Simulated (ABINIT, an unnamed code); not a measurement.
# A GW chain in ABINIT: MgO (Fm-3m), part 2 of 3

Wanted: ground state, empty states, screening and self-energy for MgO (Fm-3m).

ABINIT 10.8.3.22 (patched build); PBE and many-body steps on it, plane waves. Known limits of the many-body steps: not at the basis limit; coarse k mesh.

So far. Step 2 (Ground state): The gap is direct, at Γ.

## (3) Bands along the symmetry lines

Level of this step: DFT, PBE, plane waves, norm-conserving pseudopotentials (ABINIT).

The cheap functional maps the bands first; the places of the edges decide which points the dearer methods must see.

Contents of run.abi:

```
acell 3*1.0 Angstrom
rprim 
  -0.000000000000 2.097001392700 2.097001392700
  2.097001392700 -0.000000000000 2.097001392700
  2.097001392700 2.097001392700 -0.000000000000
ntypat 2
znucl 12 8
natom 2
typat 1 2
xred 
  0.000000000000 0.000000000000 0.000000000000
  0.500000000000 0.500000000000 0.500000000000
pp_dirpath "pseudos"
pseudos "Mg.upf, O.upf"
ecut 38
iscf -2
irdden 1
kptopt 0
nkpt 50
kpt 
  0.00000000 0.00000000 0.00000000
  0.06250000 0.00000000 0.06250000
  0.12500000 0.00000000 0.12500000
  0.18750000 0.00000000 0.18750000
  0.25000000 0.00000000 0.25000000
  0.31250000 0.00000000 0.31250000
  0.37500000 0.00000000 0.37500000
  0.43750000 0.00000000 0.43750000
  0.50000000 0.00000000 0.50000000
  0.51562500 0.03125000 0.51562500
  0.53125000 0.06250000 0.53125000
  0.54687500 0.09375000 0.54687500
  0.56250000 0.12500000 0.56250000
  0.57812500 0.15625000 0.57812500
  0.59375000 0.18750000 0.59375000
  0.60937500 0.21875000 0.60937500
  0.62500000 0.25000000 0.62500000
  0.37500000 0.37500000 0.75000000
  0.32812500 0.32812500 0.65625000
  0.28125000 0.28125000 0.56250000
  0.23437500 0.23437500 0.46875000
  0.18750000 0.18750000 0.37500000
  0.14062500 0.14062500 0.28125000
  0.09375000 0.09375000 0.18750000
  0.04687500 0.04687500 0.09375000
  0.00000000 0.00000000 0.00000000
  0.06250000 0.06250000 0.06250000
  0.12500000 0.12500000 0.12500000
  0.18750000 0.18750000 0.18750000
  0.25000000 0.25000000 0.25000000
  0.31250000 0.31250000 0.31250000
  0.37500000 0.37500000 0.37500000
  0.43750000 0.43750000 0.43750000
  0.50000000 0.50000000 0.50000000
  0.50000000 0.46875000 0.53125000
  0.50000000 0.43750000 0.56250000
  0.50000000 0.40625000 0.59375000
  0.50000000 0.37500000 0.62500000
  0.50000000 0.34375000 0.65625000
  0.50000000 0.31250000 0.68750000
  0.50000000 0.28125000 0.71875000
  0.50000000 0.25000000 0.75000000
  0.50000000 0.21875000 0.71875000
  0.50000000 0.18750000 0.68750000
  0.50000000 0.15625000 0.65625000
  0.50000000 0.12500000 0.62500000
  0.50000000 0.09375000 0.59375000
  0.50000000 0.06250000 0.56250000
  0.50000000 0.03125000 0.53125000
  0.50000000 0.00000000 0.50000000
istwfk *1
nband 15
nbdbuf 2
tolwfr 1e-08
nstep 40
prtwf 0
prtvol 0
indata_prefix "in"
outdata_prefix "out"
tmpdata_prefix "tmp"
```

Launch:

```
$ abinit run.abi > log
```

Numbers of over 12 decimals in the logs are rounded to 6 here.

The log of the run:

```text
.Version 10.8.3.22 of ABINIT. v10.8.2 released Aug 2026.

 Symmetries : space group Fm -3 m (#225); Bravais cF (face-center cubic)
[... echo of the input left out ...]
== DATASET  1 ==================================================================
-   mpi_nproc: 1, omp_nthreads: -1 (-1 if OMP is not activated)

--- !DatasetInfo
iteration_state: {dtset: 1, }
dimensions: {natom: 2, nkpt: 50, mband: 15, nsppol: 1, nspinor: 1, nspden: 1, mpw: 1411, }
cutoff_energies: {ecut:  38.0, pawecutdg:  -1.0, }
electrons: {nelect:   1.60000000E+01, charge:   0.00000000E+00, occopt:   1.00000000E+00, tsmear:   1.00000000E-02, }

 Real(R)+Recip(G) space primitive vectors, cartesian coordinates (Bohr,Bohr^-1):
 R(1)=  0.0000000  3.9627583  3.9627583  G(1)= -0.1261747  0.1261747  0.1261747
 R(2)=  3.9627583  0.0000000  3.9627583  G(2)=  0.1261747 -0.1261747  0.1261747
 R(3)=  3.9627583  3.9627583  0.0000000  G(3)=  0.1261747  0.1261747 -0.1261747
 Unit cell volume ucvol=  1.2445798E+02 bohr^3
 Angles (23,13,12)=  6.00000000E+01  6.00000000E+01  6.00000000E+01 degrees

 getcut: wavevector=  0.0000  0.0000  0.0000  ngfft=  32  32  32
         ecut(hartree)=     38.000   => boxcut(ratio)=   2.05769

--- Pseudopotential description ------------------------------------------------
- Mg Generated using ONCVPSP code by D. R. Hamann
- 12.00000  10.00000  171031                  znucl, zion, pspdat
12 -101130 1 -1 1510                          pspcod,pspxc,lmax,lloc,mmax
     nproj     2     2     0
  pspatm : epsatm=    9.22893308
         --- l  ekb(1:nproj) -->
             0    2.250005   -0.808630
             1   -6.469357   -2.503313
 pspatm: atomic psp has been read  and splines computed

- O Generated using ONCVPSP code by D. R. Hamann
-  8.00000   6.00000  171031                  znucl, zion, pspdat
12 -101130 2 -1 936                           pspcod,pspxc,lmax,lloc,mmax
     nproj     2     2     1
  pspatm : epsatm=    6.19545534
         --- l  ekb(1:nproj) -->
             0    6.056735    0.824024
[...]
2   -1.331955
 pspatm: atomic psp has been read  and splines computed

--------------------------------------------------------------------------------

================================================================================
 prteigrs : about to open file out_EIG
 Non-SCF case, kpt    1 (  0.00000  0.00000  0.00000), residuals and eigenvalues=
  3.62E-09  2.32E-09  3.41E-09  4.94E-09  9.15E-09  1.91E-09  5.29E-09  8.93E-09
  4.40E-09  1.83E-09  8.92E-09  2.29E-09  6.87E-09  3.16E-08  2.61E-07
 -2.4797E+00 -1.2578E+00 -1.2578E+00 -1.2578E+00 -4.5613E-01  1.7790E-01
  1.7790E-01  1.7790E-01  3.5778E-01  7.6721E-01  7.6721E-01  7.6721E-01
[...]
Non-SCF case, kpt    2 (  0.06250  0.00000  0.06250), residuals and eigenvalues=
  3.02E-09  8.62E-09  1.99E-09  6.39E-09  3.31E-09  3.28E-09  1.66E-09  3.81E-09
[...]
3.33E-09  1.27E-09  8.65E-10  3.46E-09  1.92E-09  1.81E-09  5.31E-09  4.86E-09
  4.55E-09  6.95E-10  6.38E-09  1.73E-09  4.85E-09  4.94E-08  4.13E-07
[...]
Non-SCF case, kpt   49 (  0.50000  0.03125  0.53125), residuals and eigenvalues=
[...]
Non-SCF case, kpt   50 (  0.50000  0.00000  0.50000), residuals and eigenvalues=
[...]
-2.4793E+00 -1.2606E+00 -1.2589E+00 -1.2589E+00 -3.9813E-01  2.7623E-02
  1.2827E-01  1.2827E-01  5.1764E-01  5.5107E-01  6.6414E-01  8.8312E-01
[...]
--- !ResultsGS
iteration_state: {dtset: 1, }
comment   : Summary of ground state results
lattice_vectors:
- [ -0.0000000,   3.9627583,   3.9627583, ]
- [  3.9627583,  -0.0000000,   3.9627583, ]
- [  3.9627583,   3.9627583,  -0.0000000, ]
lattice_lengths: [   5.60419,    5.60419,    5.60419, ]
lattice_angles: [ 60.000,  60.000,  60.000, ] # degrees, (23, 13, 12)
lattice_volume:   1.2445798E+02
convergence: {deltae:  0.000E+00, res2:  0.000E+00, residm:  9.981E-09, diffor:  0.000E+00, }
etotal    :  -7.60504444E+01
entropy   :   0.00000000E+00
fermie    :   1.77897150E-01
cartesian_stress_tensor: null
pressure_GPa: null
xred      :
- [  0.0000E+00,   0.0000E+00,   0.0000E+00, Mg]
- [  5.0000E-01,   5.0000E-01,   5.0000E-01,  O]
cartesian_forces: null
force_length_stats: {min: null, max: null, mean: null, }

 Integrated electronic density in atomic spheres:
 ------------------------------------------------
 Atom  Sphere_radius  Integrated_density
[...]
================================================================================

 ----iterations are completed or convergence reached----

 Mean square residual over all n,k,spin=   35.766E-10; max=  99.810E-10
 reduced coordinates (array xred) for    2 atoms
       0.000000000000      0.000000000000      0.000000000000
       0.500000000000      0.500000000000      0.500000000000

 cartesian coordinates (angstrom) at end:
    1      0.000000     0.000000     0.000000
    2      2.097001     2.097001     2.097001
 length scales=  1.889726125908  1.889726125908  1.889726125908 bohr
              =  1.000000000000  1.000000000000  1.000000000000 angstroms
 prteigrs : about to open file out_EIG
 Eigenvalues (hartree) for nkpt=  50  k points:
 kpt#   1, nband= 15, wtk=  1.00000, kpt=  0.0000  0.0000  0.0000 (reduced coord)
[...]
kpt#   2, nband= 15, wtk=  1.00000, kpt=  0.0625  0.0000  0.0625 (reduced coord)
[...]
kpt#   3, nband= 15, wtk=  1.00000, kpt=  0.1250  0.0000  0.1250 (reduced coord)
[...]
kpt#  49, nband= 15, wtk=  1.00000, kpt=  0.5000  0.0313  0.5313 (reduced coord)
  -2.47926   -1.26059   -1.25893   -1.25892   -0.39804    0.02832    0.12683    0.12764
   0.51993    0.55330    0.66333    0.87823    0.88457    1.12988    1.18625
 kpt#  50, nband= 15, wtk=  1.00000, kpt=  0.5000  0.0000  0.5000 (reduced coord)
  -2.47926   -1.26059   -1.25891   -1.25891   -0.39813    0.02762    0.12827    0.12827
   0.51764    0.55107    0.66414    0.88312    0.88312    1.12685    1.18428

== END DATASET(S) ==============================================================
================================================================================

 -outvars: echo values of variables after computation  --------
            nband          15
             nkpt          50
          spgroup         225
 [... the other variables as echoed above ...]

 Calculation completed.
```

Numbers from this step:

```yaml
gap: 4.895 eV
k_of_the_valence_top: 0, 0, 0
k_of_the_conduction_bottom: 0, 0, 0
least_direct_gap: 4.895 eV
```

The gap is 4.895 eV, as in the run before at this level.

The electronic bands at the labelled points (eV, zero at the top of the highest filled band; v1 is the highest filled band, c1 the lowest empty one):

```csv
point,v4,v3,v2,v1,c1,c2,c3,c4
Γ,-17.25,0.00,0.00,0.00,4.89,16.04,16.04,16.04
halfway,-16.47,-2.63,-0.74,-0.74,8.23,11.31,15.69,17.68
X,-15.67,-4.09,-1.35,-1.35,9.24,10.15,13.23,19.19
halfway,-15.66,-3.94,-1.80,-1.30,9.63,10.67,13.07,18.82
U,-15.65,-3.50,-2.72,-1.15,10.22,11.95,12.66,18.34
jump to K,-15.65,-3.50,-2.72,-1.15,10.22,11.95,12.66,18.34
halfway,-16.39,-2.94,-1.18,-0.39,8.32,12.13,15.56,18.15
Γ,-17.25,0.00,0.00,0.00,4.89,16.04,16.04,16.04
halfway,-16.63,-2.66,-0.34,-0.34,7.24,12.72,16.87,16.87
L,-15.90,-4.64,-0.65,-0.65,8.02,12.76,16.49,16.49
halfway,-15.76,-4.02,-1.94,-0.99,9.80,12.34,13.67,17.10
W,-15.61,-2.96,-2.96,-1.78,11.77,11.77,12.35,15.74
halfway,-15.64,-3.79,-1.90,-1.57,10.13,11.04,12.89,17.56
X,-15.67,-4.09,-1.35,-1.35,9.24,10.15,13.23,19.19
```

The electronic bands as a text plot (rows in eV, shown from -8.0 to 10.9 only):

```
   10.5 |       ++ +++++  ++++                         +     ++++
    9.7 |         +++ ++++    ++                      +       ++
    8.9 |       ++   +                              ++          +
    8.1 |     ++                +              +++++
    7.4 |    +                   ++         +++
    6.6 |                          ++      +
    5.8 |  ++                            ++
    5.0 |++                          ++++
    4.2 |
    3.4 |
    2.6 |
    1.8 |
    1.1 |
    0.3 |**                        ********
   -0.5 | ******            **********  *  ***********
   -1.3 |  **   ************    *  **    **         ******   ****
   -2.1 |    *         **   **** **        *          **  ****
   -2.9 |     ****       ***    *           *           ****
   -3.7 |         *** **********             **       ***   ****
   -4.5 |            *                         *******          *
   -5.2 |
   -6.0 |
   -6.8 |
   -7.6 |
         Γ           X  U|K            Γ         L        W     X
```

## (4) Empty states on the mesh, 4×4×4 mesh, 69 bands

The sums over transitions need many empty states on a uniform mesh; this step solves for them.

Contents of run.abi:

```
acell 3*1.0 Angstrom
rprim 
  -0.000000000000 2.097001392700 2.097001392700
  2.097001392700 -0.000000000000 2.097001392700
  2.097001392700 2.097001392700 -0.000000000000
ntypat 2
znucl 12 8
natom 2
typat 1 2
xred 
  0.000000000000 0.000000000000 0.000000000000
  0.500000000000 0.500000000000 0.500000000000
pp_dirpath "pseudos"
pseudos "Mg.upf, O.upf"
ecut 38
ngkpt 4 4 4
nshiftk 1
shiftk 0 0 0
kptopt 1
chksymbreak 0
iscf -2
irdden 1
istwfk *1
nband 69
nbdbuf 6
tolwfr 1e-09
nstep 60
prtvol 0
indata_prefix "in"
outdata_prefix "out"
tmpdata_prefix "tmp"
```

Launch:

```
$ abinit run.abi > log
```

The log of the run:

```text
.Version 10.8.3.22 of ABINIT. v10.8.2 released Aug 2026.

 Symmetries : space group Fm -3 m (#225); Bravais cF (face-center cubic)
[... echo of the input left out ...]
== DATASET  1 ==================================================================
-   mpi_nproc: 1, omp_nthreads: -1 (-1 if OMP is not activated)

--- !DatasetInfo
iteration_state: {dtset: 1, }
dimensions: {natom: 2, nkpt: 8, mband: 69, nsppol: 1, nspinor: 1, nspden: 1, mpw: 1411, }
cutoff_energies: {ecut:  38.0, pawecutdg:  -1.0, }
electrons: {nelect:   1.60000000E+01, charge:   0.00000000E+00, occopt:   1.00000000E+00, tsmear:   1.00000000E-02, }

 Real(R)+Recip(G) space primitive vectors, cartesian coordinates (Bohr,Bohr^-1):
 R(1)=  0.0000000  3.9627583  3.9627583  G(1)= -0.1261747  0.1261747  0.1261747
 R(2)=  3.9627583  0.0000000  3.9627583  G(2)=  0.1261747 -0.1261747  0.1261747
 R(3)=  3.9627583  3.9627583  0.0000000  G(3)=  0.1261747  0.1261747 -0.1261747
 Unit cell volume ucvol=  1.2445798E+02 bohr^3
 Angles (23,13,12)=  6.00000000E+01  6.00000000E+01  6.00000000E+01 degrees

 getcut: wavevector=  0.0000  0.0000  0.0000  ngfft=  32  32  32
         ecut(hartree)=     38.000   => boxcut(ratio)=   2.05769

--- Pseudopotential description ------------------------------------------------
- Mg Generated using ONCVPSP code by D. R. Hamann
- 12.00000  10.00000  171031                  znucl, zion, pspdat
12 -101130 1 -1 1510                          pspcod,pspxc,lmax,lloc,mmax
     nproj     2     2     0
  pspatm : epsatm=    9.22893308
         --- l  ekb(1:nproj) -->
             0    2.250005   -0.808630
             1   -6.469357   -2.503313
 pspatm: atomic psp has been read  and splines computed

- O Generated using ONCVPSP code by D. R. Hamann
-  8.00000   6.00000  171031                  znucl, zion, pspdat
12 -101130 2 -1 936                           pspcod,pspxc,lmax,lloc,mmax
     nproj     2     2     1
  pspatm : epsatm=    6.19545534
         --- l  ekb(1:nproj) -->
             0    6.056735    0.824024
[...]
2   -1.331955
 pspatm: atomic psp has been read  and splines computed

--------------------------------------------------------------------------------

================================================================================
 prteigrs : about to open file out_EIG
 Non-SCF case, kpt    1 (  0.00000  0.00000  0.00000), residuals and eigenvalues=
  3.13E-10  2.09E-10  5.34E-10  3.93E-10  2.45E-10  4.73E-11  8.64E-11  1.01E-10
  6.55E-11  4.01E-11  3.64E-10  4.20E-10  8.26E-11  1.03E-10  8.38E-10  5.32E-11
  5.70E-10  1.09E-10  1.21E-10  7.95E-10  8.67E-11  2.41E-10  1.42E-10  4.31E-10
[...]
8.09E-10  1.87E-10  3.97E-10  6.21E-09  1.60E-03
 -2.4797E+00 -1.2578E+00 -1.2578E+00 -1.2578E+00 -4.5613E-01  1.7790E-01
  1.7790E-01  1.7790E-01  3.5778E-01  7.6721E-01  7.6721E-01  7.6721E-01
  9.0692E-01  9.8181E-01  9.8181E-01  1.0811E+00  1.0811E+00  1.0811E+00
[...]
3.4004E+00  3.4004E+00  3.4004E+00  3.4509E+00  3.4693E+00  3.7411E+00
  3.7411E+00  3.7411E+00  4.2932E+00  4.2932E+00  4.2932E+00  4.3624E+00
[...]
prteigrs : prtvol=0 or 1, do not print more k-points.

--- !ResultsGS
iteration_state: {dtset: 1, }
comment   : Summary of ground state results
lattice_vectors:
- [ -0.0000000,   3.9627583,   3.9627583, ]
- [  3.9627583,  -0.0000000,   3.9627583, ]
- [  3.9627583,   3.9627583,  -0.0000000, ]
lattice_lengths: [   5.60419,    5.60419,    5.60419, ]
lattice_angles: [ 60.000,  60.000,  60.000, ] # degrees, (23, 13, 12)
lattice_volume:   1.2445798E+02
convergence: {deltae:  0.000E+00, res2:  0.000E+00, residm:  9.944E-10, diffor:  0.000E+00, }
etotal    :  -7.60504444E+01
entropy   :   0.00000000E+00
fermie    :   1.77897150E-01
cartesian_stress_tensor: null
pressure_GPa: null
xred      :
- [  0.0000E+00,   0.0000E+00,   0.0000E+00, Mg]
- [  5.0000E-01,   5.0000E-01,   5.0000E-01,  O]
cartesian_forces: null
force_length_stats: {min: null, max: null, mean: null, }

 Integrated electronic density in atomic spheres:
 ------------------------------------------------
 Atom  Sphere_radius  Integrated_density
[...]
================================================================================

 ----iterations are completed or convergence reached----

 Mean square residual over all n,k,spin=   31.982E-11; max=  99.437E-11
 reduced coordinates (array xred) for    2 atoms
       0.000000000000      0.000000000000      0.000000000000
       0.500000000000      0.500000000000      0.500000000000

 cartesian coordinates (angstrom) at end:
    1      0.000000     0.000000     0.000000
    2      2.097001     2.097001     2.097001
 length scales=  1.889726125908  1.889726125908  1.889726125908 bohr
              =  1.000000000000  1.000000000000  1.000000000000 angstroms
 prteigrs : about to open file out_EIG
 Eigenvalues (hartree) for nkpt=   8  k points:
 kpt#   1, nband= 69, wtk=  0.01563, kpt=  0.0000  0.0000  0.0000 (reduced coord)
[...]
3.26891    3.36078    3.36078    3.36078    3.39551    3.39551    3.40039    3.40039
   3.40039    3.45088    3.46931    3.74112    3.74112    3.74112    4.29325    4.29325
   4.29325    4.36236    4.36236    4.51767    5.06734
 prteigrs : prtvol=0 or 1, do not print more k-points.

== END DATASET(S) ==============================================================
================================================================================

 -outvars: echo values of variables after computation  --------
            nband          69
             nkpt           8
          spgroup         225
 [... the other variables as echoed above ...]

 Calculation completed.
```

Numbers from this step:

- gap: 4.895 eV
- k of the valence top: 0, 0, 0
- k of the conduction bottom: 0, 0, 0
- least direct gap: 4.895 eV
- k points computed: 8
- lowest point of the top converged band, above the valence top: 106.6488 eV

On this mesh the gap is 4.895 eV.

## (5) Screening, 4×4×4 mesh, 63 bands, screening to 217.7 eV

The RPA dielectric matrix is built and inverted for each q.

This step: RPA screening on PBE, plane waves, norm-conserving pseudopotentials.

run.abi, as its differences from that of step 4:

```diff
@@ -20,10 +20,11 @@
 chksymbreak 0
-iscf -2
-irdden 1
 istwfk *1
-nband 69
-nbdbuf 6
-tolwfr 1e-09
-nstep 60
-prtvol 0
+occopt 1
+irdwfk 1
+optdriver 3
+nband 63
+ecuteps 8
+inclvkb 2
+awtr 1
+symchi 1
 indata_prefix "in"
```

Launch:

```
$ abinit run.abi > log
```

The log of the run:

```text
.Version 10.8.3.22 of ABINIT. v10.8.2 released Aug 2026.

 Symmetries : space group Fm -3 m (#225); Bravais cF (face-center cubic)
[... echo of the input left out ...]
== DATASET  1 ==================================================================
-   mpi_nproc: 1, omp_nthreads: -1 (-1 if OMP is not activated)

--- !DatasetInfo
iteration_state: {dtset: 1, }
dimensions: {natom: 2, nkpt: 8, mband: 63, nsppol: 1, nspinor: 1, nspden: 1, mpw: 1411, }
cutoff_energies: {ecut:  38.0, pawecutdg:  -1.0, }
electrons: {nelect:   1.60000000E+01, charge:   0.00000000E+00, occopt:   1.00000000E+00, tsmear:   1.00000000E-02, }

 SCREENING: Calculation of the susceptibility and dielectric matrices

 Based on a program developped by R.W. Godby, V. Olevano, G. Onida, and L. Reining.
 Incorporated in ABINIT by V. Olevano, G.-M. Rignanese, and M. Torrent.
.Using double precision arithmetic ; gwpc =  8

[... cell and pseudopotentials left out ...]
--------------------------------------------------------------------------------

 ==== K-mesh for the wavefunctions ====
 Number of points in the irreducible wedge :     8
[... list of points left out ...]
 Together with 48 symmetry operations and time-reversal symmetry
 yields    64 points in the full Brillouin Zone.

 ==== Q-mesh for the screening function ====
 Number of points in the irreducible wedge :     8
[... list of points left out ...]
 Together with 48 symmetry operations and time-reversal symmetry
 yields    64 points in the full Brillouin Zone.

 setmesh: FFT mesh size selected  =    24x   24x   24
          total number of points  =        13824

 vcoul_init : cutoff-mode = AUXILIARY_FUNCTION
 q-points for optical limit:   1
     1)      0.000010    0.000020    0.000030

- screening: taking advantage of time-reversal symmetry
- Maximum band index for partially occupied states nbvw = 8
- Remaining bands to be divided among processors   nbcw = 55
- Number of bands treated by each node ~55

 Number of electrons calculated from density =   16.0000; Expected =   16.0000
 average of density, n =  0.128557
 r_s =    1.2291
 omega_plasma =   34.5863 [eV]

 calculating chi0 at frequencies [eV] :
  1    0.000000E+00    0.000000E+00
  2    0.000000E+00    3.458631E+01

--------------------------------------------------------------------------------
  q-point number  1        q = ( 0.000000, 0.000000, 0.000000) [r.l.u.]
--------------------------------------------------------------------------------
[... chi0 elements left out ...]
 For q-point:  0.000010 0.000020 0.000030
  dielectric constant =   3.1878
  dielectric constant without local fields =   3.4135

  Average fulfillment of the sum rule on Im[epsilon] for q-point    1 :     58.72  [%]
[... wings left out ...]
  q-point number  2        q = ( 0.250000, 0.000000, 0.000000) [r.l.u.]
--------------------------------------------------------------------------------
[... chi0 elements left out ...]
  Average fulfillment of the sum rule on Im[epsilon] for q-point    2 :     72.89  [%]

 [... 6 further q-points ...]
```

This step gave:

```yaml
eps_infinity_with_local_fields_on_this_mesh_along_the_program_s_q_direction: 3.188
the_same_without_local_fields: 3.413
plasma_frequency: 34.59 eV
plane_waves_in_the_screening_matrix: 137
```

Local fields lower ε∞ by 7 %. On a Γ-centred mesh this coarse the value itself is usually too large, while a short band sum pulls it down.

(Continued in part 3 of 3.)

[Paths, hosts, dates, memory and timing lines, banners, echoed tables and standing remarks are left out of the program output.]

[Logs are printed without paths, hosts, clocks, repeated set-up lines and the standing remarks that a program may print on its own settings, such as how far it seeks lower states.]

[Runs of the session that timed out or met a known fault of the program may be left out.]

[Hosts, paths, dates, database ids (printed as entryN), source tags and the programs' standing remarks are cut or masked in the printed files.]

[G0W0 gaps are taken among the corrected bands and points alone; a level outside them can change the order at an edge.]

[Where the unnamed code stands beside ABINIT at settings called matched, ABINIT's density can come from a denser mesh and the files from another edition; pairs whose starting gaps differed by over 0.03 eV were left out, so agreement reads better than it is.]
